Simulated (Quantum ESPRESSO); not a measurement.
# BeS (F-43m): a volume series of phonon spectra, part 4 of 9

Which modes of BeS drive its thermal expansion?

What experiment has found for this phase:
- heat capacity C_P per formula unit 34.2 J/mol/K and bulk modulus 105 GPa near room temperature (given in “High-Throughput Prediction of Finite-Temperature Properties using the Quasi-Harmonic Approximation”, 2016, arXiv:1603.06924)

Quantum ESPRESSO 7.5; DFT PBE+D3(BJ), scalar-relativistic, plane waves, GBRV ultrasoft pseudopotentials.

So far. Step 3 (Relaxation): After the last step pw.x solved the final cell once more on a basis chosen for it, which moves the energy without moving the atoms. Step 4 (Self-consistent run): On a basis chosen for the relaxed cell the pressure is -0.0070 GPa, small enough for phonons.

The database entry behind the starting cell differs from later determinations by our own check (0.1 to 0.3 % short, probably kX units), so it need not match the best structure at ambient conditions.

### 6. Born charges and dielectric tensor

In a polar crystal the Born charges and ε∞ give the long-range dipole term that a finite supercell misses. They are those of this k-mesh and were not tested on a denser one; where the gap is small they converge slowly, and the LO modes with them.

File ph.in:

```
phonons
 &inputph
    prefix='x',
    outdir='./tmp',
    fildyn='x.dyn',
    tr2_ph=1.0d-18,
    epsil=.true.,
 /
0.000000000 0.000000000 0.000000000
```

File scf.in:

```
 &control
    calculation='scf',
    prefix='x',
    outdir='./tmp',
    pseudo_dir='./pseudo',
    tprnfor=.true.,
    tstress=.true.,
 /
 &system
    ibrav=0,
    nat=2,
    ntyp=2,
    ecutwfc=45.0,
    ecutrho=270.0,
    occupations='fixed',
    nbnd=7,
    vdw_corr='grimme-d3',
    dftd3_version=4,
    dftd3_threebody=.false.,
 /
 &electrons
    conv_thr=1.0d-12,
    mixing_beta=0.7,
    electron_maxstep=100,
 /
ATOMIC_SPECIES
 Be      9.0122  Be.upf
 S      32.0600  S.upf
CELL_PARAMETERS angstrom
     0.000000000    2.408623482    2.408623482
     2.408623482    0.000000000    2.408623482
     2.408623482    2.408623482    0.000000000
ATOMIC_POSITIONS crystal
 Be     0.000000000   0.000000000   0.000000000
 S      0.250000000   0.250000000   0.250000000
K_POINTS automatic
 8 8 8 0 0 0
```

Command:

```sh
$ OMP_NUM_THREADS=1 mpirun -n 8 ph.x -nk 8 -in ph.in > ph.out
```

The program printed:

```text
[banner, memory and clock lines left out]
Program PHONON v.7.5

     ./tmp/x.save/

     IMPORTANT: XC functional enforced from input :
     Exchange-correlation= PBE
                           (   1   4   3   4   0   0   0)
     Any further DFT definition will be discarded
     Please, verify this is what you really want

     G-vector sticks info

     Reading collected, re-writing distributed wavefunctions in ./tmp/

     Number and degeneracy of irreps per q-point
       N         xq(1)         xq(2)         xq(3)   N irreps
       1   0.000000000   0.000000000   0.000000000       2
        3   3

     Calculation of q =    0.0000000   0.0000000   0.0000000

     phonons

     bravais-lattice index     =            0
     lattice parameter (alat)  =       6.4370  a.u.
     unit-cell volume          =     188.5964 (a.u.)^3
     number of atoms/cell      =            2
     number of atomic types    =            2
     kinetic-energy cut-off    =      45.0000  Ry
     charge density cut-off    =     270.0000  Ry
     convergence threshold     =      1.0E-18
     beta                      =       0.7000
     number of iterations used =            4
     Exchange-correlation= PBE
                           (   1   4   3   4   0   0   0)

     celldm(1)=    6.43699  celldm(2)=    0.00000  celldm(3)=    0.00000
     celldm(4)=    0.00000  celldm(5)=    0.00000  celldm(6)=    0.00000

     crystal axes: (cart. coord. in units of alat)
               a(1) = (  0.0000  0.7071  0.7071 )
               a(2) = (  0.7071  0.0000  0.7071 )
               a(3) = (  0.7071  0.7071  0.0000 )

     reciprocal axes: (cart. coord. in units 2 pi/alat)
               b(1) = ( -0.7071  0.7071  0.7071 )
               b(2) = (  0.7071 -0.7071  0.7071 )
               b(3) = (  0.7071  0.7071 -0.7071 )

     Atoms inside the unit cell:

     Cartesian axes

     site n.  atom      mass           positions (alat units)
        1  Be      9.0122   tau(    1) = (    0.00000    0.00000    0.00000  )
        2  S      32.0600   tau(    2) = (    0.35355    0.35355    0.35355  )

     Computing dynamical matrix for
                    q = (   0.0000000   0.0000000   0.0000000 )

     25 Sym.Ops. (with q -> -q+G )

     G cutoff =  283.3803  (  14163 G-vectors)     FFT grid: ( 36, 36, 36)
     G cutoff =  188.9202  (   7727 G-vectors)  smooth grid: ( 27, 27, 27)
     number of k points=    29
                       cart. coord. in units 2pi/alat
        k(    1) = (   0.0000000   0.0000000   0.0000000), wk =   0.0039062
        k(    2) = (   0.0883883   0.0883883  -0.0883883), wk =   0.0312500
        k(    3) = (   0.1767767   0.1767767  -0.1767767), wk =   0.0312500
        k(    4) = (   0.2651650   0.2651650  -0.2651650), wk =   0.0312500
        k(    5) = (  -0.3535534  -0.3535534   0.3535534), wk =   0.0156250
        k(    6) = (   0.1767767   0.0000000   0.0000000), wk =   0.0234375
        k(    7) = (   0.2651650   0.0883883  -0.0883883), wk =   0.0937500
        k(    8) = (   0.3535534   0.1767767  -0.1767767), wk =   0.0937500
        k(    9) = (  -0.2651650  -0.4419417   0.4419417), wk =   0.0937500
        k(   10) = (  -0.1767767  -0.3535534   0.3535534), wk =   0.0937500
        k(   11) = (  -0.0883883  -0.2651650   0.2651650), wk =   0.0937500
        k(   12) = (   0.0000000  -0.1767767   0.1767767), wk =   0.0468750
        k(   13) = (   0.3535534   0.0000000   0.0000000), wk =   0.0234375
        k(   14) = (   0.4419417   0.0883883  -0.0883883), wk =   0.0937500
        k(   15) = (  -0.1767767  -0.5303301   0.5303301), wk =   0.0937500
        k(   16) = (  -0.0883883  -0.4419417   0.4419417), wk =   0.0937500
[...]
k(   22) = (   0.3535534   0.1767767   0.0000000), wk =   0.0937500
        k(   23) = (  -0.2651650  -0.4419417   0.6187184), wk =   0.1875000
        k(   24) = (  -0.1767767  -0.3535534   0.5303301), wk =   0.0937500
        k(   25) = (  -0.1767767  -0.5303301   0.7071068), wk =   0.0937500
        k(   26) = (  -0.0883883  -0.4419417   0.6187184), wk =   0.1875000
        k(   27) = (   0.0000000  -0.3535534   0.5303301), wk =   0.0937500
        k(   28) = (  -0.7071068   0.1767767  -0.0000000), wk =   0.0468750
        k(   29) = (  -0.7071068   0.3535534   0.0000000), wk =   0.0234375

     PseudoPot. # 1 for Be read from file:
     ./pseudo/Be.upf
     Pseudo is Ultrasoft, Zval =  4.0
     Using radial grid of  769 points,  6 beta functions with:
                l(1) =   0
                l(2) =   0
                l(3) =   0
                l(4) =   1
                l(5) =   1
                l(6) =   2
     Q(r) pseudized with 10 coefficients,  rinner =    1.000   1.000   1.000
                                                       1.000   1.000

     PseudoPot. # 2 for S  read from file:
     ./pseudo/S.upf
     Pseudo is Ultrasoft + core correction, Zval =  6.0
     Using radial grid of  907 points,  6 beta functions with:
                l(1) =   0
                l(2) =   0
                l(3) =   1
                l(4) =   1
                l(5) =   2
                l(6) =   2
     Q(r) pseudized with  8 coefficients,  rinner =    1.300   1.300   1.300
                                                       1.300   1.300

     Mode symmetry, T_d (-43m)  point group:

     Electric field:
     Dielectric constant
     Born effective charges as d Force / d E

     Atomic displacements:
     There are    2 irreducible representations

     Representation     1      3 modes -  To be done

     Representation     2      3 modes -  To be done

     Alpha used in Ewald sum =   2.8000

     Reading Grimme-D3 Hessian from file: ./tmp/x.hess

     Number of cells replicated along each semiaxis:   19  19  19
     Number of cells in the supercell:     59319
     Number of atoms in the supercell:    118638
     Hessian allocation dimension:   2135484

     Grimme-D3 Hessian read

     Computing dynamical matrix for q:     0.000000    0.000000    0.000000

     Writing Hessian on file dynamical.false.dat

     Dynamical matrix computed

     Electric Fields Calculation

      thresh= 1.000E-02 alpha_mix =  0.700 |ddv_scf|^2 =  2.306E-07

      thresh= 4.802E-05 alpha_mix =  0.700 |ddv_scf|^2 =  1.788E-08

      thresh= 1.337E-05 alpha_mix =  0.700 |ddv_scf|^2 =  5.133E-10

      thresh= 2.266E-06 alpha_mix =  0.700 |ddv_scf|^2 =  1.180E-12

      thresh= 1.086E-07 alpha_mix =  0.700 |ddv_scf|^2 =  7.505E-15

      thresh= 8.663E-09 alpha_mix =  0.700 |ddv_scf|^2 =  2.101E-16

      thresh= 1.449E-09 alpha_mix =  0.700 |ddv_scf|^2 =  1.424E-18

      thresh= 1.194E-10 alpha_mix =  0.700 |ddv_scf|^2 =  5.327E-20

     End of electric fields calculation

          Dielectric constant in cartesian axis

          (       5.334539820      -0.000000000       0.000000000 )
          (       0.000000000       5.334539820      -0.000000000 )
          (      -0.000000000      -0.000000000       5.334539820 )

          Effective charges (d Force / dE) in cartesian axis without acoustic sum rule applied (asr)

           atom    1  Be    Mean Z*:        1.58421
      Ex  (        1.58421       -0.00000       -0.00000 )
      Ey  (       -0.00000        1.58421       -0.00000 )
      Ez  (       -0.00000       -0.00000        1.58421 )
           atom    2  S     Mean Z*:       -1.58208
      Ex  (       -1.58208       -0.00000        0.00000 )
      Ey  (        0.00000       -1.58208        0.00000 )
      Ez  (       -0.00000        0.00000       -1.58208 )

          Effective charges Sum: Mean:        0.00213
              0.00213        0.00000       -0.00000
             -0.00000        0.00213        0.00000
              0.00000        0.00000        0.00213

          Effective charges (d Force / dE) in cartesian axis with asr applied:
           atom    1  Be    Mean Z*:        1.58315
      E*x (        1.58315        0.00000       -0.00000 )
      E*y (       -0.00000        1.58315       -0.00000 )
      E*z (        0.00000       -0.00000        1.58315 )
           atom    2  S     Mean Z*:       -1.58315
      E*x (       -1.58315       -0.00000        0.00000 )
      E*y (        0.00000       -1.58315        0.00000 )
      E*z (       -0.00000        0.00000       -1.58315 )

     Representation #   1 modes #   1   2   3

     Self-consistent Calculation

      thresh= 1.000E-02 alpha_mix =  0.700 |ddv_scf|^2 =  1.833E-07

      thresh= 4.281E-05 alpha_mix =  0.700 |ddv_scf|^2 =  1.248E-08

      thresh= 1.117E-05 alpha_mix =  0.700 |ddv_scf|^2 =  4.445E-10

      thresh= 2.108E-06 alpha_mix =  0.700 |ddv_scf|^2 =  4.647E-13

      thresh= 6.817E-08 alpha_mix =  0.700 |ddv_scf|^2 =  1.375E-14

      thresh= 1.173E-08 alpha_mix =  0.700 |ddv_scf|^2 =  6.424E-17

      thresh= 8.015E-10 alpha_mix =  0.700 |ddv_scf|^2 =  4.509E-18

      thresh= 2.123E-10 alpha_mix =  0.700 |ddv_scf|^2 =  4.982E-20

     End of self-consistent calculation

     Convergence has been achieved

     Representation #   2 modes #   4   5   6

     Self-consistent Calculation

      thresh= 1.000E-02 alpha_mix =  0.700 |ddv_scf|^2 =  2.930E-07

      thresh= 5.413E-05 alpha_mix =  0.700 |ddv_scf|^2 =  7.954E-09

      thresh= 8.918E-06 alpha_mix =  0.700 |ddv_scf|^2 =  3.938E-10

      thresh= 1.984E-06 alpha_mix =  0.700 |ddv_scf|^2 =  1.883E-11

      thresh= 4.339E-07 alpha_mix =  0.700 |ddv_scf|^2 =  2.816E-13

      thresh= 5.307E-08 alpha_mix =  0.700 |ddv_scf|^2 =  1.781E-15

      thresh= 4.221E-09 alpha_mix =  0.700 |ddv_scf|^2 =  1.453E-16

      thresh= 1.206E-09 alpha_mix =  0.700 |ddv_scf|^2 =  9.461E-19

     End of self-consistent calculation

     Convergence has been achieved

     Number of q in the star =    1
     List of q in the star:
          1   0.000000000   0.000000000   0.000000000

          Dielectric constant in cartesian axis

          (       5.334539820      -0.000000000       0.000000000 )
          (       0.000000000       5.334539820      -0.000000000 )
          (      -0.000000000      -0.000000000       5.334539820 )

          Effective charges (d Force / dE) in cartesian axis without acoustic sum rule applied (asr)

           atom    1  Be    Mean Z*:        1.58421
      Ex  (        1.58421       -0.00000       -0.00000 )
      Ey  (       -0.00000        1.58421       -0.00000 )
      Ez  (       -0.00000       -0.00000        1.58421 )
           atom    2  S     Mean Z*:       -1.58208
      Ex  (       -1.58208       -0.00000        0.00000 )
      Ey  (        0.00000       -1.58208        0.00000 )
      Ez  (       -0.00000        0.00000       -1.58208 )

          Effective charges Sum: Mean:        0.00213
              0.00213        0.00000       -0.00000
             -0.00000        0.00213        0.00000
              0.00000        0.00000        0.00213

          Effective charges (d Force / dE) in cartesian axis with asr applied:
           atom    1  Be    Mean Z*:        1.58315
      E*x (        1.58315        0.00000       -0.00000 )
      E*y (       -0.00000        1.58315       -0.00000 )
      E*z (        0.00000       -0.00000        1.58315 )
           atom    2  S     Mean Z*:       -1.58315
      E*x (       -1.58315       -0.00000        0.00000 )
      E*y (        0.00000       -1.58315        0.00000 )
      E*z (       -0.00000        0.00000       -1.58315 )

     Diagonalizing the dynamical matrix

     q = (    0.000000000   0.000000000   0.000000000 )

 **************************************************************************
     freq (    1) =      -0.404187 [THz] =     -13.482235 [cm-1]
     freq (    2) =      -0.404187 [THz] =     -13.482235 [cm-1]
     freq (    3) =      -0.404187 [THz] =     -13.482235 [cm-1]
     freq (    4) =      17.647263 [THz] =     588.649325 [cm-1]
     freq (    5) =      17.647263 [THz] =     588.649325 [cm-1]
     freq (    6) =      17.647263 [THz] =     588.649325 [cm-1]
 **************************************************************************

     Mode symmetry, T_d (-43m)  point group:

     freq (   1-   3) =        -13.5  [cm-1]   --> T_2  G_15 P_4   I+R
     freq (   4-   6) =        588.6  [cm-1]   --> T_2  G_15 P_4   I+R
```

Wall time 24 s (8 MPI ranks of Arm Neoverse V1, shared host); 3.2 min of CPU time.

Numbers from this step:

```yaml
gamma_frequencies: -13.48, -13.48, -13.48, 588.6, 588.6, 588.6 cm⁻¹ (negative: imaginary)
gamma_symmetry: T_2 G_15 P_4 I+R, T_2 G_15 P_4 I+R, T_2 G_15 P_4 I+R, T_2 G_15 P_4 I+R, T_2 G_15 P_4 I+R, T_2 G_15 P_4 I+R
```

ε∞:

```
5.33 0.00 0.00
0.00 5.33 0.00
0.00 0.00 5.33
```

Born charge (rows field, columns displacement), before the sum rule (e), principal values of the symmetric part by kind of site:

| atom | atoms with these values | low | middle | high | mean |
| --- | --- | --- | --- | --- | --- |
| Be1 | 1 | 1.58 | 1.58 | 1.58 | 1.58 |
| S2 | 1 | -1.58 | -1.58 | -1.58 | -1.58 |

In full for Be1:

```
1.58 0.00 0.00
0.00 1.58 0.00
0.00 0.00 1.58
```

The Born charges sum to zero within 0.0021 e; the rest is removed before use. Acoustic frequencies in this log differ from zero by the error of the sum rule, which ph.x does not impose.

(Part 4 of 9 ends here.)

[Logs are printed without paths, hosts, clocks, repeated set-up lines and the standing remarks that a program may print on its own settings, such as how far it seeks lower states.]

[Hosts, paths, dates, database ids (printed as entryN), source tags and the programs' standing remarks are cut or masked in the printed files.]

[A step with changed settings may run another functional than the one named; its input shows which.]

[Of the runs on displaced cells, only some may be shown.]
